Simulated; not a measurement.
# BeSe: what the settings do to the optical spectrum

Aim: to see which settings the spectrum of BeSe depends on, and what each costs. The cell comes from an older database entry, whose edges can differ from later determinations, mostly by under a per cent.

Main program and level: unnamed code; DFT, PBE, plane-wave PAW, default files, scalar-relativistic, independent-particle optical response without local fields.

The database entry behind the starting cell differs from later determinations by our own check (about 1.3 % short), so it need not match the best structure at ambient conditions.

### 1. Set-up

It takes space group F-43m (No. 216, cubic). The conventional cell has a = 5.070 Å, b = 5.070 Å, c = 5.070 Å, α = 90.00°, β = 90.00°, γ = 90.00°. Nearest to Se lie 4 Be at 2.20 Å. Be has 4 Se at 2.20 Å nearest. Farther neighbours and most contacts between anions are not listed.

### 2. Spectrum

The spectrum is a sum over vertical transitions between filled and empty bands at the fixed density, so many empty bands are needed.

File input.yaml:

```yaml
crystal:
  lattice:
    - [0.0, 2.535, 2.535]
    - [2.535, 0.0, 2.535]
    - [2.535, 2.535, 0.0]
  atoms:
    - { symbol: Se, position: [0.75, 0.75, 0.75] }
    - { symbol: Be, position: [0.0, 0.0, 0.0] }
kpoints:
  mp_grid: { grid: [8, 8, 8] }
scf:
  occupations: { method: fixed }
hamiltonian:
  xc: pbe
  pseudopotentials: { kind: paw }
output:
  optics:
    e_range: [0, 14]
    de: 0.05
    sigma: 0.1
    nscf_kmesh: { grid: [8, 8, 8] }
    bands: { spectra_wanted_up_to: 14 }
```

Command:

```bash
> dft run input.yaml --threads 4 --pin off --max-ram 8192MiB --backend cpu --events-out ev --progress --plain --runs-dir out
```

Numbers of over 12 decimals in the logs are rounded to 6 here.

What it wrote:

```text
[...]
Crystal: 2 atoms, lattice volume = 32.581 Å³
Basis set: ecut = 420 eV, 609 PW (Γ)
Bands: 13, of which v1, the nominal top of the filled ones, is band 9 counted from 1 (8 counted from 0)
[...]
Space group: F-43m (ITA 216), of the structure as read, at distance tolerance 3.2e-5 Å
k-points: 29 of 512 (time reversal used)
[...]
preconditioner: auto → none  [insulator: Δε(μ)=2.533 eV  Ē_g=12.417 eV  n_scr=8 (ndim 8)  ℏωp=18.4 eV  f_vac=0.008  ε∞_Penn≈3.2]
[...]
SCF 1 converged in 7 iterations: F = -5563.403486 eV  dr2 = 7.69e-12
[...]
SCF converged after 7 iterations
Free energy (F): -5563.403486 eV
[...]
Fermi energy:    7.557423 eV
[...]
(head of the table of spectra)
# eps_inf(xx yy zz) = 6.522698 6.522698 6.522698
# eps_inf_bands = all
# eps_inf_summed_bands(xx yy zz) = 6.489254 6.489254 6.489254
# eps_inf_completed(xx yy zz) = 6.522698 6.522698 6.522698
# k_sum = mesh_cells
# eps2_relative_error = 0.0028
# eps_inf_relative_error = 0.0039
# f_sum_n_eff(xx yy zz) = 8.031820 8.031820 8.031820 of n_electrons = 18.000000
# f_sum_n_eff_momentum_only(xx yy zz) = 8.020282 8.020282 8.020282
# n_bands = 21
# n_bands_set_by = photon_energy
# valid_up_to_ev = 22.145855
# evaluated_top_ev = 76.150000
# all_electron_strengths = true
# band_completion = completed
# lanczos_steps = 5
# wanted_up_to_ev = 14.000000
# change_inside_cells = 0.0001 (estimated)
```

Wall time 11 s (4 threads of AMD EPYC (Zen 3), shared host); peak memory 0.55 GiB; 28 s of CPU time.

Numbers from this step:

| Property | Result |
| --- | --- |
| electronic dielectric constant ε∞, mean over x, y and z (by symmetry where fewer were run) | 6.523 |
| absorption onset, first axis (α over 10⁴ cm⁻¹, or the direct gap if that lies higher) | 4.695 eV |
| main peak of Im epsilon, first axis | 6.328 eV |
| least direct gap on the mesh | 4.695 eV |
| bands summed | 21 |
| spectra valid up to | 22.15 eV |
| program's estimate of the k-sum error in Im epsilon | 0.28 % |
| electrons in the f-sum | 8.032 |

Im ε, any direction against photon energy; read off at these points:

| photon energy (eV) | Im ε, any direction |
| --- | --- |
| 4.500 | 8.5e-4 |
| 4.750 | 0.842 |
| 5.000 | 3.61 |
| 5.250 | 6.63 |
| 5.500 | 12.7 |
| 5.750 | 16.3 |
| 6.000 | 19.0 |
| 6.250 | 27.7 |
| 6.350 | 29.9 |
| 6.500 | 20.3 |
| 6.750 | 13.2 |
| 7.000 | 12.7 |
| 7.150 | 14.6 |
| 7.250 | 13.2 |
| 7.500 | 11.0 |
| 7.750 | 9.86 |
| 8.000 | 7.96 |
| 8.250 | 6.92 |
| 8.500 | 5.94 |
| 8.750 | 5.06 |
| 9.000 | 4.41 |
| 9.250 | 3.87 |
| 9.500 | 3.37 |
| 9.750 | 2.95 |
| 10.000 | 2.59 |
| 10.250 | 2.27 |
| 10.500 | 2.01 |
| 10.750 | 2.39 |
| 11.000 | 2.16 |
| 11.250 | 1.89 |
| 11.500 | 1.73 |
| 11.750 | 1.61 |
| 12.000 | 1.46 |
| 12.250 | 1.41 |
| 12.500 | 1.41 |
| 12.750 | 1.32 |
| 13.000 | 1.19 |
| 13.250 | 1.08 |
| 13.500 | 0.983 |
| 13.750 | 0.921 |
| 14.000 | 0.867 |

The Im ε, any direction has its highest peak at 6.35 eV. 

### 3. Scissors of 0.4 eV

The gap is opened by hand; the transitions move up and the static response falls.

Changes to input.yaml since step 2:

```diff
@@ -20,2 +20,3 @@
     sigma: 0.1
+    scissors: 0.4
     nscf_kmesh: { grid: [8, 8, 8] }
```

What it wrote:

```text
[...]
Crystal: 2 atoms, lattice volume = 32.581 Å³
Basis set: ecut = 420 eV, 609 PW (Γ)
Bands: 13, of which v1, the nominal top of the filled ones, is band 9 counted from 1 (8 counted from 0)
[...]
k-points: 29 of 512 (time reversal used)
[...]
SCF 1 converged in 7 iterations: F = -5563.403486 eV  dr2 = 7.69e-12
[...]
SCF converged after 7 iterations
Free energy (F): -5563.403486 eV
[...]
Fermi energy:    7.557423 eV
[...]
(head of the table of spectra)
# eps_inf(xx yy zz) = 6.220093 6.220093 6.220093
# eps_inf_bands = all
# eps_inf_summed_bands(xx yy zz) = 6.186852 6.186852 6.186852
# eps_inf_completed(xx yy zz) = 6.220093 6.220093 6.220093
# k_sum = mesh_cells
# eps2_relative_error = 0.0028
# eps_inf_relative_error = 0.0039
# f_sum_n_eff(xx yy zz) = 8.031820 8.031820 8.031820 of n_electrons = 18.000000
# f_sum_n_eff_momentum_only(xx yy zz) = 8.020282 8.020282 8.020282
# n_bands = 21
# n_bands_set_by = photon_energy
# valid_up_to_ev = 22.545855
# evaluated_top_ev = 76.550000
# all_electron_strengths = true
# band_completion = completed
# lanczos_steps = 5
# wanted_up_to_ev = 14.000000
# change_inside_cells = 0.0001 (estimated)
```

Wall time 12 s (4 threads); peak memory 0.55 GiB; 28 s of CPU time.

Read-outs, printed or worked out from the files:

- electronic dielectric constant ε∞, mean over x, y and z (by symmetry where fewer were run): 6.220
- absorption onset, first axis (α over 10⁴ cm⁻¹, or the direct gap if that lies higher): 5.095 eV
- main peak of Im epsilon, first axis: 6.728 eV
- least direct gap on the mesh: 5.095 eV
- spectra valid up to: 22.55 eV

The runs together. Im ε against photon energy; read off at these points:

| photon energy (eV) | base run | scissors of 0.4 eV |
| --- | --- | --- |
| 4.500 | 8.5e-4 | 0 |
| 4.750 | 0.842 | 0 |
| 5.000 | 3.61 | 0.0391 |
| 5.250 | 6.63 | 1.98 |
| 5.500 | 12.7 | 4.86 |
| 5.750 | 16.3 | 8.36 |
| 6.000 | 19.0 | 14.9 |
| 6.250 | 27.7 | 16.9 |
| 6.350 | 29.9 | 18.1 |
| 6.500 | 20.3 | 21.5 |
| 6.750 | 13.2 | 29.9 |
| 7.000 | 12.7 | 16.1 |
| 7.150 | 14.6 | 13.2 |
| 7.250 | 13.2 | 12.2 |
| 7.500 | 11.0 | 14.4 |
| 7.750 | 9.86 | 12.0 |
| 8.000 | 7.96 | 10.7 |
| 8.250 | 6.92 | 8.92 |
| 8.500 | 5.94 | 7.51 |
| 8.750 | 5.06 | 6.52 |
| 9.000 | 4.41 | 5.57 |
| 9.250 | 3.87 | 4.77 |
| 9.500 | 3.37 | 4.19 |
| 9.750 | 2.95 | 3.66 |
| 10.000 | 2.59 | 3.20 |
| 10.250 | 2.27 | 2.80 |
| 10.500 | 2.01 | 2.47 |
| 10.750 | 2.39 | 2.15 |
| 11.000 | 2.16 | 2.08 |
| 11.250 | 1.89 | 2.30 |
| 11.500 | 1.73 | 2.05 |
| 11.750 | 1.61 | 1.81 |
| 12.000 | 1.46 | 1.69 |
| 12.250 | 1.41 | 1.55 |
| 12.500 | 1.41 | 1.43 |
| 12.750 | 1.32 | 1.42 |
| 13.000 | 1.19 | 1.38 |
| 13.250 | 1.08 | 1.26 |
| 13.500 | 0.983 | 1.14 |
| 13.750 | 0.921 | 1.03 |
| 14.000 | 0.867 | 0.959 |

ε∞ goes from 6.52 to 6.22, the least direct gap goes from 4.69 to 5.09 eV, the onset goes from 4.69 to 5.09 eV and the main peak goes from 6.33 to 6.73 eV, at about the same cost.

### 4. Scissors of 0.8 eV

Changes to input.yaml since step 3:

```diff
@@ -20,3 +20,3 @@
     sigma: 0.1
-    scissors: 0.4
+    scissors: 0.8
     nscf_kmesh: { grid: [8, 8, 8] }
```

What it wrote:

```text
[...]
Crystal: 2 atoms, lattice volume = 32.581 Å³
Basis set: ecut = 420 eV, 609 PW (Γ)
Bands: 13, of which v1, the nominal top of the filled ones, is band 9 counted from 1 (8 counted from 0)
[...]
k-points: 29 of 512 (time reversal used)
[...]
SCF 1 converged in 7 iterations: F = -5563.403486 eV  dr2 = 7.69e-12
[...]
SCF converged after 7 iterations
Free energy (F): -5563.403486 eV
[...]
Fermi energy:    7.557423 eV
[...]
(head of the table of spectra)
# eps_inf(xx yy zz) = 5.950237 5.950237 5.950237
# eps_inf_bands = all
# eps_inf_summed_bands(xx yy zz) = 5.914263 5.914263 5.914263
# eps_inf_completed(xx yy zz) = 5.950237 5.950237 5.950237
# k_sum = mesh_cells
# eps2_relative_error = 0.0028
# eps_inf_relative_error = 0.0041
# f_sum_n_eff(xx yy zz) = 7.950534 7.950534 7.950534 of n_electrons = 18.000000
# f_sum_n_eff_momentum_only(xx yy zz) = 7.974603 7.974603 7.974603
# n_bands = 20
# n_bands_set_by = photon_energy
# valid_up_to_ev = 19.697484
# evaluated_top_ev = 72.250000
# all_electron_strengths = true
# band_completion = completed
# lanczos_steps = 5
# wanted_up_to_ev = 14.000000
# change_inside_cells = 0.0001 (estimated)
```

Elapsed: 11 s, on 4 threads; peak memory 0.55 GiB.

This step gave:

| Item | Value |
| --- | --- |
| electronic dielectric constant ε∞, mean over x, y and z (by symmetry where fewer were run) | 5.950 |
| absorption onset, first axis (α over 10⁴ cm⁻¹, or the direct gap if that lies higher) | 5.495 eV |
| main peak of Im epsilon, first axis | 7.128 eV |
| least direct gap on the mesh | 5.495 eV |
| bands summed | 20 |
| spectra valid up to | 19.70 eV |
| electrons in the f-sum | 7.951 |

The runs together. Im ε against photon energy; read off at these points:

| photon energy (eV) | base run | scissors of 0.8 eV |
| --- | --- | --- |
| 4.50 | 8.5e-4 | 0 |
| 5.00 | 3.61 | 0 |
| 5.50 | 12.7 | 0.407 |
| 6.00 | 19.0 | 6.03 |
| 6.35 | 29.9 | 14.0 |
| 6.50 | 20.3 | 16.0 |
| 7.00 | 12.7 | 25.3 |
| 7.15 | 14.6 | 29.9 |
| 7.50 | 11.0 | 13.9 |
| 8.00 | 7.96 | 14.0 |
| 8.50 | 5.94 | 10.3 |
| 9.00 | 4.41 | 7.13 |
| 9.50 | 3.37 | 5.21 |
| 10.00 | 2.59 | 3.98 |
| 10.50 | 2.01 | 3.03 |
| 11.00 | 2.16 | 2.33 |
| 11.50 | 1.73 | 2.34 |
| 12.00 | 1.46 | 1.94 |
| 12.50 | 1.41 | 1.65 |
| 13.00 | 1.19 | 1.41 |
| 13.50 | 0.983 | 1.34 |
| 14.00 | 0.867 | 1.10 |

ε∞ goes from 6.52 to 5.95, the least direct gap goes from 4.69 to 5.49 eV, the onset goes from 4.69 to 5.49 eV and the main peak goes from 6.33 to 7.13 eV, at about the same cost.

### 5. Scissors of 1.2 eV

Changes to input.yaml since step 4:

```diff
@@ -20,3 +20,3 @@
     sigma: 0.1
-    scissors: 0.8
+    scissors: 1.2
     nscf_kmesh: { grid: [8, 8, 8] }
```

What it wrote:

```text
[...]
Crystal: 2 atoms, lattice volume = 32.581 Å³
Basis set: ecut = 420 eV, 609 PW (Γ)
Bands: 13, of which v1, the nominal top of the filled ones, is band 9 counted from 1 (8 counted from 0)
[...]
k-points: 29 of 512 (time reversal used)
[...]
SCF 1 converged in 7 iterations: F = -5563.403486 eV  dr2 = 7.69e-12
[...]
SCF converged after 7 iterations
Free energy (F): -5563.403486 eV
[...]
Fermi energy:    7.557423 eV
[...]
(head of the table of spectra)
# eps_inf(xx yy zz) = 5.708022 5.708022 5.708022
# eps_inf_bands = all
# eps_inf_summed_bands(xx yy zz) = 5.672284 5.672284 5.672284
# eps_inf_completed(xx yy zz) = 5.708022 5.708022 5.708022
# k_sum = mesh_cells
# eps2_relative_error = 0.0028
# eps_inf_relative_error = 0.0041
# f_sum_n_eff(xx yy zz) = 7.950534 7.950534 7.950534 of n_electrons = 18.000000
# f_sum_n_eff_momentum_only(xx yy zz) = 7.974603 7.974603 7.974603
# n_bands = 20
# n_bands_set_by = photon_energy
# valid_up_to_ev = 20.097484
# evaluated_top_ev = 72.650000
# all_electron_strengths = true
# band_completion = completed
# lanczos_steps = 5
# wanted_up_to_ev = 14.000000
# change_inside_cells = 0.0001 (estimated)
```

It took 12 s on 4 threads; peak memory 0.54 GiB; 27 s of CPU time.

This step gave:

```
electronic dielectric constant ε∞, mean over x, y and z (by symmetry where fewer were run) : 5.708
absorption onset, first axis (α over 10⁴ cm⁻¹, or the direct gap if that lies higher)      : 5.895 eV
main peak of Im epsilon, first axis                                                        : 7.528 eV
least direct gap on the mesh                                                               : 5.895 eV
spectra valid up to                                                                        : 20.10 eV
```

The runs together. The Im ε by photon energy; read off at these points:

| photon energy (eV) | base run | scissors of 1.2 eV |
| --- | --- | --- |
| 4.50 | 8.5e-4 | 0 |
| 5.00 | 3.61 | 0 |
| 5.50 | 12.7 | 0 |
| 6.00 | 19.0 | 1.40 |
| 6.35 | 29.9 | 5.46 |
| 6.50 | 20.3 | 7.37 |
| 7.00 | 12.7 | 16.6 |
| 7.15 | 14.6 | 18.1 |
| 7.50 | 11.0 | 29.7 |
| 8.00 | 7.96 | 12.6 |
| 8.50 | 5.94 | 12.5 |
| 9.00 | 4.41 | 9.36 |
| 9.50 | 3.37 | 6.72 |
| 10.00 | 2.59 | 4.91 |
| 10.50 | 2.01 | 3.76 |
| 11.00 | 2.16 | 2.88 |
| 11.50 | 1.73 | 2.20 |
| 12.00 | 1.46 | 2.36 |
| 12.50 | 1.41 | 1.85 |
| 13.00 | 1.19 | 1.58 |
| 13.50 | 0.983 | 1.42 |
| 14.00 | 0.867 | 1.29 |

ε∞ goes from 6.52 to 5.71, the least direct gap goes from 4.69 to 5.89 eV, the onset goes from 4.69 to 5.89 eV and the main peak goes from 6.33 to 7.53 eV, at about the same cost.

### 6. Scissors of 1.6 eV

Changes to input.yaml since step 5:

```diff
@@ -20,3 +20,3 @@
     sigma: 0.1
-    scissors: 1.2
+    scissors: 1.6
     nscf_kmesh: { grid: [8, 8, 8] }
```

What it wrote:

```text
[...]
Crystal: 2 atoms, lattice volume = 32.581 Å³
Basis set: ecut = 420 eV, 609 PW (Γ)
Bands: 13, of which v1, the nominal top of the filled ones, is band 9 counted from 1 (8 counted from 0)
[...]
k-points: 29 of 512 (time reversal used)
[...]
SCF 1 converged in 7 iterations: F = -5563.403486 eV  dr2 = 7.69e-12
[...]
SCF converged after 7 iterations
Free energy (F): -5563.403486 eV
[...]
Fermi energy:    7.557423 eV
[...]
(head of the table of spectra)
# eps_inf(xx yy zz) = 5.489284 5.489284 5.489284
# eps_inf_bands = all
# eps_inf_summed_bands(xx yy zz) = 5.453778 5.453778 5.453778
# eps_inf_completed(xx yy zz) = 5.489284 5.489284 5.489284
# k_sum = mesh_cells
# eps2_relative_error = 0.0028
# eps_inf_relative_error = 0.0041
# f_sum_n_eff(xx yy zz) = 7.950534 7.950534 7.950534 of n_electrons = 18.000000
# f_sum_n_eff_momentum_only(xx yy zz) = 7.974603 7.974603 7.974603
# n_bands = 20
# n_bands_set_by = photon_energy
# valid_up_to_ev = 20.497484
# evaluated_top_ev = 73.050000
# all_electron_strengths = true
# band_completion = completed
# lanczos_steps = 5
# wanted_up_to_ev = 14.000000
# change_inside_cells = 0.0001 (estimated)
```

Elapsed: 12 s, on 4 threads; peak memory 0.54 GiB.

Read-outs, printed or worked out from the files:

| Item | Value |
| --- | --- |
| electronic dielectric constant ε∞, mean over x, y and z (by symmetry where fewer were run) | 5.489 |
| absorption onset, first axis (α over 10⁴ cm⁻¹, or the direct gap if that lies higher) | 6.295 eV |
| main peak of Im epsilon, first axis | 7.928 eV |
| least direct gap on the mesh | 6.295 eV |
| spectra valid up to | 20.50 eV |

The runs together. The Im ε by photon energy; read off at these points:

| photon energy (eV) | base run | scissors of 1.6 eV |
| --- | --- | --- |
| 4.500 | 8.5e-4 | 0 |
| 4.750 | 0.842 | 0 |
| 5.000 | 3.61 | 0 |
| 5.250 | 6.63 | 0 |
| 5.500 | 12.7 | 0 |
| 5.750 | 16.3 | 0 |
| 6.000 | 19.0 | 0 |
| 6.250 | 27.7 | 0.149 |
| 6.350 | 29.9 | 0.842 |
| 6.500 | 20.3 | 2.52 |
| 6.750 | 13.2 | 5.46 |
| 7.000 | 12.7 | 9.63 |
| 7.150 | 14.6 | 14.0 |
| 7.250 | 13.2 | 15.6 |
| 7.500 | 11.0 | 17.4 |
| 7.750 | 9.86 | 23.2 |
| 7.950 | 8.25 | 29.9 |
| 8.000 | 7.96 | 27.5 |
| 8.250 | 6.92 | 14.9 |
| 8.500 | 5.94 | 12.0 |
| 8.750 | 5.06 | 14.6 |
| 9.000 | 4.41 | 11.6 |
| 9.250 | 3.87 | 10.6 |
| 9.500 | 3.37 | 8.56 |
| 9.750 | 2.95 | 7.33 |
| 10.000 | 2.59 | 6.32 |
| 10.250 | 2.27 | 5.39 |
| 10.500 | 2.01 | 4.64 |
| 10.750 | 2.39 | 4.08 |
| 11.000 | 2.16 | 3.56 |
| 11.250 | 1.89 | 3.11 |
| 11.500 | 1.73 | 2.73 |
| 11.750 | 1.61 | 2.40 |
| 12.000 | 1.46 | 2.09 |
| 12.250 | 1.41 | 2.21 |
| 12.500 | 1.41 | 2.25 |
| 12.750 | 1.32 | 2.00 |
| 13.000 | 1.19 | 1.78 |
| 13.250 | 1.08 | 1.67 |
| 13.500 | 0.983 | 1.52 |
| 13.750 | 0.921 | 1.42 |
| 14.000 | 0.867 | 1.42 |

ε∞ goes from 6.52 to 5.49, the least direct gap goes from 4.69 to 6.29 eV, the onset goes from 4.69 to 6.29 eV and the main peak goes from 6.33 to 7.93 eV, at about the same cost.

### 7. Scissors of 2 eV

Changes to input.yaml since step 6:

```diff
@@ -20,3 +20,3 @@
     sigma: 0.1
-    scissors: 1.6
+    scissors: 2.0
     nscf_kmesh: { grid: [8, 8, 8] }
```

What it wrote:

```text
[...]
Crystal: 2 atoms, lattice volume = 32.581 Å³
Basis set: ecut = 420 eV, 609 PW (Γ)
Bands: 13, of which v1, the nominal top of the filled ones, is band 9 counted from 1 (8 counted from 0)
[...]
k-points: 29 of 512 (time reversal used)
[...]
SCF 1 converged in 7 iterations: F = -5563.403486 eV  dr2 = 7.69e-12
[...]
SCF converged after 7 iterations
Free energy (F): -5563.403486 eV
[...]
Fermi energy:    7.557423 eV
[...]
(head of the table of spectra)
# eps_inf(xx yy zz) = 5.290893 5.290893 5.290893
# eps_inf_bands = all
# eps_inf_summed_bands(xx yy zz) = 5.251280 5.251280 5.251280
# eps_inf_completed(xx yy zz) = 5.290893 5.290893 5.290893
# k_sum = mesh_cells
# eps2_relative_error = 0.0028
# eps_inf_relative_error = 0.0043
# f_sum_n_eff(xx yy zz) = 7.857857 7.857857 7.857857 of n_electrons = 18.000000
# f_sum_n_eff_momentum_only(xx yy zz) = 7.912013 7.912013 7.912013
# n_bands = 19
# n_bands_set_by = photon_energy
# valid_up_to_ev = 16.436657
# evaluated_top_ev = 71.850000
# all_electron_strengths = true
# band_completion = completed
# lanczos_steps = 5
# wanted_up_to_ev = 14.000000
# change_inside_cells = 0.0001 (estimated)
```

Run time: 12 s. Hardware: 4 threads; peak memory 0.54 GiB.

Read-outs, printed or worked out from the files:

- electronic dielectric constant ε∞, mean over x, y and z (by symmetry where fewer were run): 5.291
- absorption onset, first axis (α over 10⁴ cm⁻¹, or the direct gap if that lies higher): 6.695 eV
- main peak of Im epsilon, first axis: 8.328 eV
- least direct gap on the mesh: 6.695 eV
- bands summed: 19
- spectra valid up to: 16.44 eV
- electrons in the f-sum: 7.858

The runs together. The Im ε by photon energy; read off at these points:

| photon energy (eV) | base run | scissors of 2 eV |
| --- | --- | --- |
| 4.50 | 8.5e-4 | 0 |
| 5.00 | 3.61 | 0 |
| 5.50 | 12.7 | 0 |
| 6.00 | 19.0 | 0 |
| 6.35 | 29.9 | 0 |
| 6.50 | 20.3 | 8.5e-4 |
| 7.00 | 12.7 | 3.61 |
| 7.15 | 14.6 | 5.46 |
| 7.50 | 11.0 | 12.7 |
| 8.00 | 7.96 | 19.0 |
| 8.35 | 6.52 | 29.9 |
| 8.50 | 5.94 | 20.3 |
| 9.00 | 4.41 | 12.7 |
| 9.50 | 3.37 | 11.0 |
| 10.00 | 2.59 | 7.96 |
| 10.50 | 2.01 | 5.94 |
| 11.00 | 2.16 | 4.41 |
| 11.50 | 1.73 | 3.37 |
| 12.00 | 1.46 | 2.59 |
| 12.50 | 1.41 | 2.01 |
| 13.00 | 1.19 | 2.16 |
| 13.50 | 0.983 | 1.73 |
| 14.00 | 0.867 | 1.46 |

ε∞ goes from 6.52 to 5.29, the least direct gap goes from 4.69 to 6.69 eV, the onset goes from 4.69 to 6.69 eV and the main peak goes from 6.33 to 8.33 eV, at about the same cost.

### 8. Runs side by side

Times are for 4 threads of AMD EPYC (Zen 3), shared host. Results by setting:

| no. | run | electronic dielectric constant ε∞, mean over x, y and z (by symmetry where fewer were run) | absorption onset, first axis (α over 10⁴ cm⁻¹, or the direct gap if that lies higher) (eV) | main peak of Im epsilon, first axis (eV) | time | memory (GiB) |
| --- | --- | --- | --- | --- | --- | --- |
| 1 | spectrum | 6.523 | 4.695 | 6.328 | 11 s | 0.55 |
| 2 | scissors of 0.4 eV | 6.220 | 5.095 | 6.728 | 12 s | 0.55 |
| 3 | scissors of 0.8 eV | 5.950 | 5.495 | 7.128 | 11 s | 0.55 |
| 4 | scissors of 1.2 eV | 5.708 | 5.895 | 7.528 | 12 s | 0.54 |
| 5 | scissors of 1.6 eV | 5.489 | 6.295 | 7.928 | 12 s | 0.54 |
| 6 | scissors of 2 eV | 5.291 | 6.695 | 8.328 | 12 s | 0.54 |

### 9. What came out

* electronic dielectric constant ε∞, mean over x, y and z (by symmetry where fewer were run) (independent particles): 6.52
* absorption onset, first axis (α over 10⁴ cm⁻¹, or the direct gap if that lies higher): 4.69 eV
* main peak of Im epsilon, first axis: 6.33 eV

ε∞ moves most in “scissors of 2 eV” (-19 %), “scissors of 1.6 eV” (-16 %) and “scissors of 1.2 eV” (-12 %). Lines 0.1 eV wide carry a tail of absorption under the direct gap, past the threshold already at 4.65 eV. Across the runs of step 8 the electronic dielectric constant ε∞, mean over x, y and z (by symmetry where fewer were run) runs from 5.29 (scissors of 2 eV) to 6.52 (spectrum). Excitons and phonon-assisted transitions are missing, and so are local fields; PBE gaps are as a rule too small, which pulls the onset down and ε∞ up. In the base run ε includes the program's bounded estimate of what the bands above those summed add.

[Logs are printed without paths, hosts, clocks, repeated set-up lines and the standing remarks that a program may print on its own settings, such as how far it seeks lower states.]

[Hosts, paths, dates, database ids (printed as entryN), source tags and the programs' standing remarks are cut or masked in the printed files.]
